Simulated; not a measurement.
**From r2SCAN to G0W0: Cs2AgSbBr6 (Fm-3m)**

Aim: the quasiparticle gap of Cs2AgSbBr6 (Fm-3m), starting from r2SCAN.

Program: an electronic-structure code. Level of theory: r2SCAN, then G0W0 on it, plane waves, PAW. Results are calculated unless marked as measured.

**The experiments to reproduce.**

- Gap 2.18 eV: indirect optical gap from Tauc plot; photothermal deflection spectroscopy; film (solution-processed film on quartz, about 200 nm thick) (“Bandgap Lowering in Mixed Alloys of Cs2Ag(SbxBi1-x)Br6 Double Perovskite Thin Films”, 2020, arxiv:2007.00388).

Report form: the programs' logs are mostly left out.

In doubt: one-shot GW on d or f shells is unsure (step 3), so the values of those runs are not to be relied on.

**1. The starting structure**

The structure is cubic, space group Fm-3m (No. 225). The conventional cell has a = 11.379 Å, b = 11.379 Å, c = 11.379 Å, α = 90.00°, β = 90.00°, γ = 90.00°. Nearest to Cs lie 12 Br at 4.02 Å. Nearest to Ag lie 6 Br at 2.86 Å. Nearest to Sb lie 6 Br at 2.83 Å. Nearest to Br lie 1 Sb at 2.83 Å and 1 Ag at 2.86 Å and 4 Cs at 4.02 Å. Farther neighbours and most contacts between anions are not listed.

The cell and positions are those that the Materials Project relaxed with its own functionals (PBE, PBE+U or r2SCAN), kept fixed. Spin-orbit coupling is left out unless a step names it. The default PAW set here is soft_2. Its files were made with PBE.

**2. The r2SCAN band structure**

Levels along a band path, at the cheap level, show where the edges lie and whether the meshes to come will hold them.

This step: DFT, r2SCAN, plane waves, PAW.

File input.yaml:

```yaml
crystal:
  lattice:
    - [0.0, 5.689253, 5.689253]
    - [5.689253, 0.0, 5.689253]
    - [5.689253, 5.689253, 0.0]
  atoms:
    - { symbol: Cs, position: [0.75, 0.75, 0.75] }
    - { symbol: Cs, position: [0.25, 0.25, 0.25] }
    - { symbol: Ag, position: [0.5, 0.5, 0.5] }
    - { symbol: Sb, position: [0.0, 0.0, 0.0] }
    - { symbol: Br, position: [0.751554, 0.248446, 0.248446] }
    - { symbol: Br, position: [0.248446, 0.248446, 0.751554] }
    - { symbol: Br, position: [0.248446, 0.751554, 0.751554] }
    - { symbol: Br, position: [0.248446, 0.751554, 0.248446] }
    - { symbol: Br, position: [0.751554, 0.248446, 0.751554] }
    - { symbol: Br, position: [0.751554, 0.751554, 0.248446] }
kpoints:
  mp_grid: { grid: [4, 4, 4] }
  band_path:
    path:
      - [[0.0, 0.0, 0.0], [0.5, 0.0, 0.5], [0.625, 0.25, 0.625]]
      - [[0.375, 0.375, 0.75], [0.0, 0.0, 0.0], [0.5, 0.5, 0.5], [0.5, 0.25, 0.75], [0.5, 0.0, 0.5]]
    npoints: 10
hamiltonian:
  xc: r2scan
scf:
  occupations: { method: fermi_dirac, width: 0.02 }
  n_extra_bands: 7
output:
  eigenvalues: true
```

Launch:

```sh
$ dft run input.yaml --threads 16 --pin off --max-ram 82944MiB --backend cuda --events-out ev --progress --plain --runs-dir out --devices 1 --max-vram 78GiB
```

Wall time 2.5 s (1 × NVIDIA GB200 (shared by 2 runs) with 16 threads of Arm Neoverse V2, shared host); peak memory 1.6 GiB.

This step gave:

- filled bands: 47
- gap: 1.207 eV
- valence top at: X
- conduction bottom at: L
- least direct gap: 2.218 eV

The gap is indirect, with the least direct gap 1.01 eV higher.

Electronic bands along the path, in eV, zero at the top of the highest nominally filled band:

```
    point  band 44  band 45  band 46  band 47  band 48  band 49  band 50  band 51
        Γ    -1.44    -1.44    -1.07    -1.07     2.25     2.25     2.25     4.03
  halfway    -1.71    -1.45    -1.07    -1.07     2.46     2.46     2.58     4.72
        X    -1.77    -1.46    -1.08     0.00     2.64     2.64     2.94     4.39
  halfway    -1.77    -1.49    -1.17    -0.04     2.48     2.77     2.92     4.60
        U    -1.75    -1.61    -1.35    -0.19     2.18     2.86     3.07     5.07
jump to K    -1.75    -1.61    -1.35    -0.19     2.18     2.86     3.07     5.07
  halfway    -1.66    -1.55    -1.52    -1.15     1.93     2.50     3.19     4.79
        Γ    -1.44    -1.44    -1.07    -1.07     2.25     2.25     2.25     4.03
  halfway    -1.57    -1.53    -1.38    -1.38     1.74     2.83     2.83     4.56
        L    -1.72    -1.53    -1.53    -1.15     1.21     3.42     3.42     5.33
  halfway    -1.72    -1.68    -1.51    -0.55     1.68     3.13     3.28     5.60
        W    -1.67    -1.67    -1.56    -0.11     2.46     2.80     2.80     5.21
  halfway    -1.77    -1.52    -1.27    -0.06     2.54     2.69     2.90     4.78
        X    -1.77    -1.46    -1.08     0.00     2.64     2.64     2.94     4.39
```

**3. One-shot GW**

G0W0 replaces the xc potential by the self-energy, built once from these orbitals. Only a window of levels is corrected, while the sums run over the empty bands that the input names. This step takes hard PAW files.

This step: G0W0 on r2SCAN, plane waves, PAW.

Changes to input.yaml since step 2:

```diff
@@ -18,13 +18,12 @@
   mp_grid: { grid: [4, 4, 4] }
-  band_path:
-    path:
-      - [[0.0, 0.0, 0.0], [0.5, 0.0, 0.5], [0.625, 0.25, 0.625]]
-      - [[0.375, 0.375, 0.75], [0.0, 0.0, 0.0], [0.5, 0.5, 0.5], [0.5, 0.25, 0.75], [0.5, 0.0, 0.5]]
-    npoints: 10
 hamiltonian:
   xc: r2scan
+  pseudopotentials: { kind: paw, source: dft }
 scf:
-  occupations: { method: fermi_dirac, width: 0.02 }
-  n_extra_bands: 7
-output:
-  eigenvalues: true
+  occupations: { method: fixed }
+gw:
+  n_empty_bands: 5242
+  ecut_chi: 340.0
+  qp_bands: [v3, c3]
+  qp_kpoints: band_edges
+  screening: { model: contour_deformation }
```

Elapsed: 15 min, on 1 × NVIDIA GB200 (shared by 2 runs) with 16 threads; peak memory 30 GiB.

Numbers from this step:

```yaml
bands_summed: 5322
rpa_eps_infinity_on_this_mesh_eigenvalues: 4.407, 4.407, 4.407
plane_waves_in_the_screening_matrix: 5209
q_points_in_the_mesh: 64
g0w0_gap_on_the_mesh: 2.083 eV
k_of_the_valence_top: 0, -0.5, -0.5
k_of_the_conduction_bottom: 0, 0, -0.5
starting_gap_on_the_mesh: 1.205 eV
z_at_the_valence_top: 0.7619
z_at_the_conduction_bottom: 0.7868
least_direct_g0w0_gap_on_the_computed_points: 3.256 eV
```

The gap on the mesh goes from 1.20 eV to 2.08 eV, a correction of +0.88 eV. Between the two edge states, bare exchange in place of the xc potential would open the gap by 5.61 eV, and correlation takes back 4.74 eV.

Limits: finite bands, cutoff and mesh; d shell near the gap, gap tends to lie low; no spin-orbit coupling. v1 is the top filled band, c1 the lowest empty one. Levels before and after the correction, in eV, zero at the valence-band top of each column:

```
           conduction bottom  valence top
Kohn-Sham               1.20         0.00
     G0W0               2.08         0.00
```

```
                         level  occupation  energy (eV)
Kohn-Sham     (0 0 -0.5) v3-v2           2       -1.526
Kohn-Sham        (0 0 -0.5) v1           2       -1.150
Kohn-Sham        (0 0 -0.5) c1           0        1.205
Kohn-Sham     (0 0 -0.5) c2-c3           0        3.418
Kohn-Sham     (0 -0.5 -0.5) v3           2       -1.457
Kohn-Sham     (0 -0.5 -0.5) v2           2       -1.076
Kohn-Sham     (0 -0.5 -0.5) v1           2        0.000
Kohn-Sham  (0 -0.5 -0.5) c1-c2           0        2.637
Kohn-Sham     (0 -0.5 -0.5) c3           0        2.932
     G0W0     (0 0 -0.5) v3-v2           2       -1.734
     G0W0        (0 0 -0.5) v1           2       -1.222
     G0W0        (0 0 -0.5) c1           0        2.083
     G0W0     (0 0 -0.5) c2-c3           0        4.381
     G0W0     (0 -0.5 -0.5) v3           2       -1.819
     G0W0     (0 -0.5 -0.5) v2           2       -1.091
     G0W0     (0 -0.5 -0.5) v1           2        0.000
     G0W0  (0 -0.5 -0.5) c1-c2           0        3.575
     G0W0     (0 -0.5 -0.5) c3           0        3.886
```

Mean over the mesh in bins of 0.25 1/Å. The static inverse dielectric function, diagonal by length of q+G:

length of q+G (Å⁻¹), static inverse dielectric function, diagonal and a bar from the least value:
```
     0.25      0.269 
     0.79      0.429 #######
     1.25      0.556 ############
     1.50      0.616 ##############
     2.01      0.727 ###################
     2.50      0.806 ######################
     3.00      0.860 ########################
     3.25      0.882 #########################
     3.75      0.915 ###########################
     4.26      0.941 ############################
     4.75      0.958 ############################
     5.00      0.964 #############################
     5.51      0.974 #############################
     6.00      0.981 #############################
     6.50      0.986 ##############################
     6.75      0.988 ##############################
     7.25      0.991 ##############################
     7.75      0.993 ##############################
     8.25      0.995 ##############################
     8.50      0.995 ##############################
     9.00      0.997 ##############################
     9.41      0.997 ##############################
```

How the two edges are built up, in eV (the quasiparticle level is the starting level plus Σx plus Σc less Vxc):

```
 run               edge  start      Σx     Σc     Vxc     Z    QP
G0W0        valence top   5.09  -22.79   1.27  -20.73  0.76  4.30
G0W0  conduction bottom   6.29   -9.63  -3.46  -13.18  0.79  6.38
```

**4. What spin-orbit coupling does to the gap**

The many-body steps leave out spin-orbit coupling, so its effect is taken from a two-component run, with twice the bands.

This step: DFT, r2SCAN with spin-orbit coupling, plane waves, PAW.

Changes to input.yaml since step 3:

```diff
@@ -18,12 +18,21 @@
   mp_grid: { grid: [4, 4, 4] }
+  band_path:
+    path:
+      - [0.0, 0.0, 0.0]
+      - [0.5, 0.0, 0.5]
+      - [0.625, 0.25, 0.625]
+      - [0.375, 0.375, 0.75]
+      - [0.5, 0.5, 0.5]
+      - [0.5, 0.25, 0.75]
+      - [0.5, 0.4, 0.6]
+    npoints: 1
 hamiltonian:
   xc: r2scan
-  pseudopotentials: { kind: paw, source: dft }
 scf:
-  occupations: { method: fixed }
-gw:
-  n_empty_bands: 5242
-  ecut_chi: 340.0
-  qp_bands: [v3, c3]
-  qp_kpoints: band_edges
-  screening: { model: contour_deformation }
+  occupations: { method: fermi_dirac, width: 0.02 }
+  n_extra_bands: 14
+magnetization:
+  noncollinear: true
+  spin_orbit: true
+output:
+  eigenvalues: true
```

The job ended after 2.2 s (1 × NVIDIA GB200 (shared by 2 runs) with 16 threads; peak memory 2.1 GiB; 11 s of CPU time).

Numbers from this step:

```
gap                  : 1.169 eV
valence top at       : X
conduction bottom at : L
least direct gap     : 2.163 eV
```

The gap stands −0.04 eV against r2SCAN.

With spin-orbit coupling the r2SCAN gap goes from 1.207 eV to 1.169 eV, a change of −0.038 eV, read at the same corners and edge points and on the mesh. Added to the G0W0 gap, 2.083 eV, it gives 2.045 eV.

**5. Results**

```json
{
  "r2SCAN gap": "1.21 eV, indirect",
  "G0W0 gap on the mesh": "2.08 eV, from k = (0.000, -0.500, -0.500) to k = (0.000, 0.000, -0.500)",
  "with the spin-orbit change": "2.05 eV",
  "GW settings": "4×4×4 mesh, 5242 empty bands, screening to 340 eV, hard PAW files",
  "known limits": "not at the basis limit; d shell near the gap, gap tends to lie low"
}
```

In words: The correction moves the gap on the mesh from 1.20 eV to 2.08 eV (+0.88 eV): the valence edge shifts by −0.79 eV and the conduction edge by +0.09 eV on the run's own scale. Z is 0.76 and 0.79 at the edges, as usual for well-defined quasiparticles. The GW step took 15 min, about 351 times the 2.5 s of the r2SCAN step. The run is at finite bands, cutoff and mesh; with a second rung (2997 bands and 230 eV gave 2.04 eV, 5322 bands and 340 eV 2.08 eV), a line in one over the bands estimates the limit at 2.14 eV on this mesh. Against experiment, by G0W0@r2SCAN with the spin-orbit change: the gap of 2.05 eV lies −0.13 eV from the measured 2.18 eV (indirect, 2020). The step to the limit would move the fundamental gap by +0.06 eV. The calculation has static nuclei and no excitons; a measured gap holds zero-point and thermal motion, which mostly lowers it. A d shell, filled or nearly so, lies near the gap. One-shot GW converges very slowly in bands there, not always from below, and on a semilocal start the gap tends to come out low; starts rich in exact exchange can overshoot instead.

[Paths, hosts, dates, memory and timing lines, banners, echoed tables and standing remarks are left out of the program output.]

[Logs are printed without paths, hosts, clocks, repeated set-up lines and the standing remarks that a program may print on its own settings, such as how far it seeks lower states.]

[Runs of the session that timed out or met a known fault of the program may be left out.]

[Cells called generated may have been cut or substituted from an entry of the Crystallography Open Database or the Materials Project.]

[Hosts, paths, dates, database ids (printed as entryN), source tags and the programs' standing remarks are cut or masked in the printed files.]
